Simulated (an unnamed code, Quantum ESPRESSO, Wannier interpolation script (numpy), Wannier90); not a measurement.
# Berry curvature and Hall response of FeGe, part 3 of 4

How large a transverse current does the Berry curvature of FeGe drive, and how does it follow the filling?

Quantum ESPRESSO and Wannier90; PBE, plane waves, spinors with spin–orbit coupling; Wannier interpolation.

So far. Step 2 (SCF on spinors): The run ends ferromagnetic, in the typed pattern.

The database entry behind the starting cell differs from later determinations by our own check (about 0.2 % short), so it need not match the best structure at ambient conditions.

**9. Sums over the zone**

Level of this step: Wannier interpolation of PBE plane-wave DFT on spinors with spin-orbit coupling, PseudoDojo norm-conserving fully relativistic potentials; rigid bands, intrinsic parts; majority spin along the axis (Wannier interpolation script (numpy)).

The Berry curvature peaks sharply where spin–orbit coupling splits states near the Fermi energy, so the sum is repeated on finer meshes, and a temperature smooths the occupation step.

A script takes Wannier90's subspace and gauge as they are, with no iterations of its own, and reads the exact spin matrices. Pairs of states closer than 0.02 eV are damped in the spin and orbital sums (the key broadening serves the optics alone). Meshes are rounded to multiples of the Wannier mesh, and the results are averaged over the point group, which imposes its zeros and equalities. The key l_leaves_out drops the listed p shells from the orbital operator. Vectors are given as (σ_yz, σ_zx, σ_xy). The axis is that of the majority spin, which the programs print as a positive magnetization (up less down electrons); the magnetic moment of electrons points against their spin, so papers that count along it give the other sign.

Input file berry.in:

```
seed = w
model = wannier90
reduce_mesh = true
fermi_energy = 17.71598
temperature = 300
threads = 8
electrons = 48
moments = 0.902 0.921 0.001  0.902 0.921 -0.001  0.919 0.900 0.018  0.919 0.900 -0.018  -0.046 -0.046 -0.000  -0.046 -0.046 0.000  -0.046 -0.046 -0.000  -0.046 -0.046 0.000
meshes = 9 9 9  21 21 21  33 33 33
outer_window = 4.14 55.88
frozen_window = 4.14 19.72
l_leaves_out = 2 5 8 11  # p shells of the metals
broadening = 0.05
plane = -0.0 -0.5 -0.5  0 1 0  0 0 1
plane_points = 61
node_window = 0.2
node_mesh = 10
```

Command:

```sh
python berry.py berry.in
```

What it wrote:

```text
Wannier interpolation of Berry-phase quantities

 bands 210, functions 104, k-points 27 (3 3 3), neighbours 6
 states in the outer window: 198 to 208; frozen: 57 to 59
 subspace: Omega_I = 71.6404 A^2 [...]; least singular value of the projections 3.26e-01; [...]; share on the trial orbitals 0.9655
 total spread 127.8722 A^2
   n      centre (A)                     spread (A^2)
   1    0.6278    0.6278    0.6278     1.8599
   2    0.6278    0.6277    0.6278     1.8599
   3    0.5988    0.6346    0.7201     1.8756
   4    0.5998    0.6341    0.7204     1.8754
   5    0.7209    0.5996    0.6344     1.8753
   6    0.7196    0.5990    0.6344     1.8757
[...]
sums are averaged over 2 operations of the point group (1 with time reversal)
 Fermi level of the model for 48 electrons at 300 K: 17.7201 eV (+4 meV from the typed one)
 model ready after 23 s

 anomalous Hall conductivity at the Fermi level (S/cm)
   mesh            T = 0: yz          zx          xy    |  T: yz          zx          xy       seconds   points summed
    9    9    9        -84.1        22.0         0.0  |       -71.0      -243.3         0.0       5.2       729
   21   21   21          0.3         7.3         0.0  |       -16.4       -19.1         0.0      29.8      5292
   33   33   33        -37.8       -20.7         0.0  |       -30.2       -31.7         0.0     106.9     19602
 mesh 9 9 9: spin Hall z:xy x:yz y:zx     195.9      91.9      65.7; orbital    1275.1    1273.1    1258.8; Nernst  -0.211  -0.645   0.000
 mesh 21 21 21: spin Hall z:xy x:yz y:zx     158.2      92.1      82.3; orbital    1265.1    1273.2    1258.9; Nernst   0.478   0.548   0.000
 mesh 33 33 33: spin Hall z:xy x:yz y:zx     151.0      89.7      77.2; orbital    1264.2    1271.6    1256.5; Nernst   0.648   0.608   0.000
 largest part removed by the averaging on the shifted mesh 9 9 9 (noise of model and mesh): ahc 74, shc 41, ohc 31

 at the Fermi level, T = 300 K: states below 48.001, density of states 7.582 /eV a cell
 anomalous Nernst conductivity yz zx xy (A/(m K)):     0.648     0.608     0.000
 plasma energies xx yy zz (eV):    2.294    2.288    2.294
 spin moment of the model (muB):    3.292    3.292    0.000
 orbital moment about the atoms (muB):   0.1541   0.1541   0.0000
 spin Hall conductivity ((hbar/e) S/cm); rows current, columns field
   x         0.0        0.0      -13.1
             0.0        0.0       89.7
           -60.9       -1.2        0.0
   y         0.0        0.0       -6.3
             0.0        0.0      -67.4
            77.2      -12.0        0.0
   z         1.0      151.0        0.0
             4.4       -2.3        0.0
             0.0        0.0        2.9
 orbital (atom-centred) Hall conductivity ((hbar/e) S/cm); rows current, columns field
   x         0.0        0.0      -19.4
             0.0        0.0     1271.6
             5.9    -1344.0        0.0
   y         0.0        0.0    -1340.5
             0.0        0.0       -6.7
          1256.5       27.6        0.0
   z         1.9     1264.2        0.0
         -1343.3       -1.9        0.0
             0.0        0.0       15.4
 Berry curvature dipole D_ab:   0.0159  -0.0311   0.0000  -0.2816   0.0141   0.0000   0.0000   0.0000  -0.0378

[...]
curvature map on 61 x 61 points: largest |Omega| x y z (A^2)      299.1      461.5      218.1

 touching points of neighbouring bands within 0.2 eV: 40 found (59 s; the search isn't exhaustive)
    k (fractional)              lower band  E-EF (eV)  Chern number
  -0.4929   0.2301  -0.5000       51       0.038 line or unresolved
  -0.4888  -0.1639  -0.5000       51       0.067 line or unresolved
   0.2256  -0.4980   0.5000       51       0.041 line or unresolved
  -0.1637  -0.4892  -0.5000       51       0.067 line or unresolved
   0.2377   0.0114   0.5000       47      -0.140 line or unresolved
   0.4819  -0.4804   0.1197       51       0.082 line or unresolved
   0.4819  -0.4804  -0.1197       51       0.082 line or unresolved
  -0.4505   0.4884  -0.5000       51      -0.112 line or unresolved
  -0.2098   0.0246  -0.5000       47      -0.079 line or unresolved
  -0.4824   0.0140   0.0000       47       0.067 line or unresolved
   0.0249  -0.4822   0.0000       47       0.066 line or unresolved
  -0.0911   0.3509  -0.5000       49       0.135 line or unresolved
   0.3436   0.0151  -0.5000       49       0.142 line or unresolved
   0.1089   0.3509  -0.5000       49       0.130 line or unresolved
   0.2382   0.3505  -0.2744       49       0.019 line or unresolved
  -0.3671   0.0161  -0.5000       49       0.127 line or unresolved
  -0.0167  -0.4937   0.4204       50       0.102 line or unresolved
   0.2855   0.3359   0.3287       48      -0.089 line or unresolved
   0.0427  -0.3853  -0.5000       49       0.130 line or unresolved
  -0.0566  -0.1847  -0.5000       47      -0.083 line or unresolved
  -0.4996  -0.3473   0.3489       47      -0.180 line or unresolved
   0.2149   0.2285   0.2130       48       0.049 line or unresolved
  -0.1873  -0.1783  -0.1863       49       0.118       -1
   0.1434  -0.2847  -0.5000       49       0.167 line or unresolved
  -0.3749   0.2626   0.4462       50       0.019 line or unresolved
   0.0141   0.0240   0.1240       47       0.061       -1
   0.4722  -0.0017  -0.4398       50       0.106 line or unresolved
  -0.2000   0.2103   0.2207       48       0.062       -1
   0.2131   0.1147  -0.1923       48       0.095 line or unresolved
   0.4722  -0.0017   0.4398       50       0.106 line or unresolved
   0.4057   0.1618  -0.3100       49       0.119 line or unresolved
  -0.0739   0.2153   0.5000       47      -0.135 line or unresolved
   0.1261   0.2153   0.5000       47      -0.148 line or unresolved
   0.4772   0.3524  -0.3594       48      -0.185 line or unresolved
  -0.2963   0.2998   0.3548       48      -0.078 line or unresolved
  -0.4732   0.3798   0.0000       49       0.115 line or unresolved
   0.4684  -0.0730  -0.3773       49       0.125 line or unresolved
  -0.3912   0.4714   0.0000       49       0.128 line or unresolved
   0.1983   0.2427   0.2455       49       0.062 line or unresolved
  -0.4195   0.4964   0.0000       50       0.112 line or unresolved

 done after 282 s
```

Run time: 4.7 min. Hardware: 8 threads of Arm Neoverse V1, shared host; peak memory 1.3 GiB.

The model follows the run's bands within 1.5 eV of the Fermi energy to 15 meV r.m.s. and 147 meV at worst, inside the 50 and 400 meV that were set as limits.

On the meshes from coarse to fine the Hall conductivity along the spin axis at 300 K reads -222, -25 and -44 S/cm. The last step changes it by about 43 %, so the sum is not converged.

T = 300 K, mesh [33, 33, 33]. Table of anomalous Hall conductivity by shift of the Fermi energy, zero at the neutral filling:

```
shift of the Fermi energy (eV)  yz (S/cm)  zx (S/cm)
                         -1.50       90.2       88.4
                         -1.40        -36      -53.7
                         -1.30       -228       -257
                         -1.20       -0.6      -44.4
                         -1.10       97.4         83
                         -1.00       -138       -120
                         -0.90       -166       -124
                         -0.80       -152       -168
                         -0.65       -514       -578
                         -0.55       -346       -350
                         -0.45       -204       -285
                         -0.35       -254       -340
                         -0.25       -245       -238
                         -0.15       -102      -80.9
                         -0.05        9.5       11.7
                          0.00      -30.2      -31.7
                          0.05      -75.5      -68.3
                          0.15      -37.5      -43.9
                          0.25      -22.8      -17.9
                          0.35      -44.5      -34.1
                          0.45      -73.3        -69
                          0.55      -76.5      -85.5
                          0.65       -101       -120
                          0.80       -121       -145
                          0.90      -95.5      -92.3
                          1.00      -54.4      -54.3
                          1.10      -58.8      -59.4
                          1.20      -41.6      -41.5
                          1.30       -5.7      -29.6
                          1.40      -44.8      -13.8
                          1.50      -80.2      -77.6
```

Sign(Ω) log10(1 + |Ω|/Å²), Ω along x of the filled states over k along [0.0, 1.0, 0.0] and k along [0.0, 0.0, 1.0].

Values, 12 rows by 16 columns, each cell a mean:
```
-0.34 -0.13  0.13  0.15  0.14  0.12  0.12  0.08  0.08  0.12  0.12  0.14  0.15  0.12 -0.13 -0.31
 0.02  0.09  0.17  0.17  0.16  0.12  0.09  0.09  0.09  0.09  0.13  0.15  0.16  0.15  0.09  0.02
 0.11  0.13  0.16  0.18  0.20  0.12  0.06  0.10  0.09  0.07  0.13  0.20  0.17  0.14  0.11  0.10
 0.03  0.05  0.20  0.36  0.31  0.18 -0.22  0.17  0.06 -0.07  0.24  0.23  0.23  0.10  0.03  0.03
 0.11  0.26  0.26  0.22  0.12 -0.73 -0.12  0.32  0.04 -0.10 -0.14  0.14  0.15  0.10  0.05  0.03
 0.13  0.14  0.15  0.16  0.33  0.37  0.18  0.18  0.18  0.18  0.61  0.27  0.17  0.15  0.14  0.13
 0.13  0.14  0.15  0.16  0.33  0.37  0.18  0.18  0.18  0.18  0.61  0.27  0.17  0.15  0.14  0.13
 0.11  0.26  0.26  0.22  0.12 -0.73 -0.12  0.32  0.04 -0.10 -0.14  0.14  0.15  0.10  0.05  0.03
 0.03  0.05  0.20  0.36  0.31  0.18 -0.22  0.17  0.06 -0.07  0.24  0.23  0.23  0.10  0.03  0.03
 0.11  0.13  0.16  0.18  0.20  0.12  0.06  0.10  0.09  0.07  0.13  0.20  0.17  0.14  0.11  0.10
 0.02  0.09  0.17  0.17  0.16  0.12  0.09  0.09  0.09  0.09  0.13  0.15  0.16  0.15  0.09  0.02
-0.34 -0.13  0.13  0.15  0.14  0.12  0.12  0.08  0.08  0.12  0.12  0.14  0.15  0.12 -0.13 -0.31
```
Columns: k along [0.0, 1.0, 0.0] from -0.5 to 0.5; rows upwards: k along [0.0, 0.0, 1.0] from -0.5 to 0.5.

Touching points found near the Fermi energy:

```
     k1       k2       k3  lower band of the model  E - EF (eV)  Chern number (0: line or unresolved)
-0.4929   0.2301     -0.5                       51        0.038                                     0
-0.4888  -0.1639     -0.5                       51        0.067                                     0
 0.2256   -0.498      0.5                       51        0.041                                     0
-0.1637  -0.4892     -0.5                       51        0.067                                     0
 0.2377   0.0114      0.5                       47        -0.14                                     0
 0.4819  -0.4804   0.1197                       51        0.082                                     0
 0.4819  -0.4804  -0.1197                       51        0.082                                     0
-0.4505   0.4884     -0.5                       51       -0.112                                     0
-0.2098   0.0246     -0.5                       47       -0.079                                     0
-0.4824    0.014        0                       47        0.067                                     0
 0.0249  -0.4822        0                       47        0.066                                     0
-0.0911   0.3509     -0.5                       49        0.135                                     0
 0.3436   0.0151     -0.5                       49        0.142                                     0
 0.1089   0.3509     -0.5                       49         0.13                                     0
 0.2382   0.3505  -0.2744                       49        0.019                                     0
-0.3671   0.0161     -0.5                       49        0.127                                     0
-0.0167  -0.4937   0.4204                       50        0.102                                     0
 0.2855   0.3359   0.3287                       48       -0.089                                     0
 0.0427  -0.3853     -0.5                       49         0.13                                     0
-0.0566  -0.1847     -0.5                       47       -0.083                                     0
-0.4996  -0.3473   0.3489                       47        -0.18                                     0
 0.2149   0.2285    0.213                       48        0.049                                     0
-0.1873  -0.1783  -0.1863                       49        0.118                                    -1
 0.1434  -0.2847     -0.5                       49        0.167                                     0
-0.3749   0.2626   0.4462                       50        0.019                                     0
 0.0141    0.024    0.124                       47        0.061                                    -1
 0.4722  -0.0017  -0.4398                       50        0.106                                     0
   -0.2   0.2103   0.2207                       48        0.062                                    -1
 0.2131   0.1147  -0.1923                       48        0.095                                     0
 0.4722  -0.0017   0.4398                       50        0.106                                     0
 0.4057   0.1618    -0.31                       49        0.119                                     0
-0.0739   0.2153      0.5                       47       -0.135                                     0
 0.1261   0.2153      0.5                       47       -0.148                                     0
 0.4772   0.3524  -0.3594                       48       -0.185                                     0
-0.2963   0.2998   0.3548                       48       -0.078                                     0
-0.4732   0.3798        0                       49        0.115                                     0
 0.4684   -0.073  -0.3773                       49        0.125                                     0
-0.3912   0.4714        0                       49        0.128                                     0
 0.1983   0.2427   0.2455                       49        0.062                                     0
-0.4195   0.4964        0                       50        0.112                                     0
```

Lorentzian half width 0.05 eV; sound only where both levels lie in the frozen window. The interband conductivity by photon energy:

```
photon energy (eV)  Re xx (S/cm)  Re yy (S/cm)  Re zz (S/cm)  Re yz (S/cm)  Im yz (S/cm)  Re zx (S/cm)  Im zx (S/cm)
            0.0000          1445          1484          1401           -49             0           -49             0
            0.2500          2019          2025          2021           -66           -16           -66           -17
            0.5000          2850          2851          2845           -40            15           -40            16
            0.7500          2667          2669          2666           -83            12           -84            12
            1.0000          3214          3214          3214           -92           -54           -92           -53
            1.2500          3852          3851          3853           -32           -16           -32           -16
            1.5000          4952          4953          4950           -95             0           -93             0
            1.7500          5403          5392          5391          -137           -90          -137           -89
            2.0000          5008          5014          5017           -63          -109           -62          -109
            2.2500          4229          4227          4230            -6          -106            -5          -106
            2.5000          4768          4770          4774            14           -98            16           -99
            2.7500          4608          4607          4610             1           -36             1           -35
            3.0000          5151          5156          5157           -11           -62           -10           -61
            3.2500          5464          5464          5466            -2           -62            -2           -62
            3.5000          5859          5855          5854             8           -57             8           -57
            3.7500          6654          6655          6655            20           -40            19           -39
            4.0000          8314          8314          8315             7           -41             7           -42
            4.2500          8342          8348          8343             2           -37             1           -36
            4.5000          9949          9954          9951           -15          -106           -15          -106
            4.7500          9738          9737          9731            34          -106            34          -105
            5.0000         10521         10515         10512            64           -86            65           -85
            5.2500         12102         12104         12101            87           -26            87           -24
            5.5000         11918         11926         11922           128            23           128            20
            5.7500          9822          9817          9819            70             5            70             4
            6.0000          9494          9492          9488            69            44            68            44
```

(Part 3 of 4 ends here.)

[Logs and program files are shortened in this print: banners, set-up blocks, solver, clock and traceback lines can be left out without a mark of their own.]

[Logs are printed without paths, hosts, clocks, repeated set-up lines and the standing remarks that a program may print on its own settings, such as how far it seeks lower states.]

[Hosts, paths, dates, database ids (printed as entryN), source tags and the programs' standing remarks are cut or masked in the printed files.]

[Where a cell is said to come from a database of computed structures, the database is the Materials Project.]

[Lattice constants of own cells that a recipe calls measured were typed without a cited source.]

[This study's Quantum ESPRESSO runs used version 7.5.]
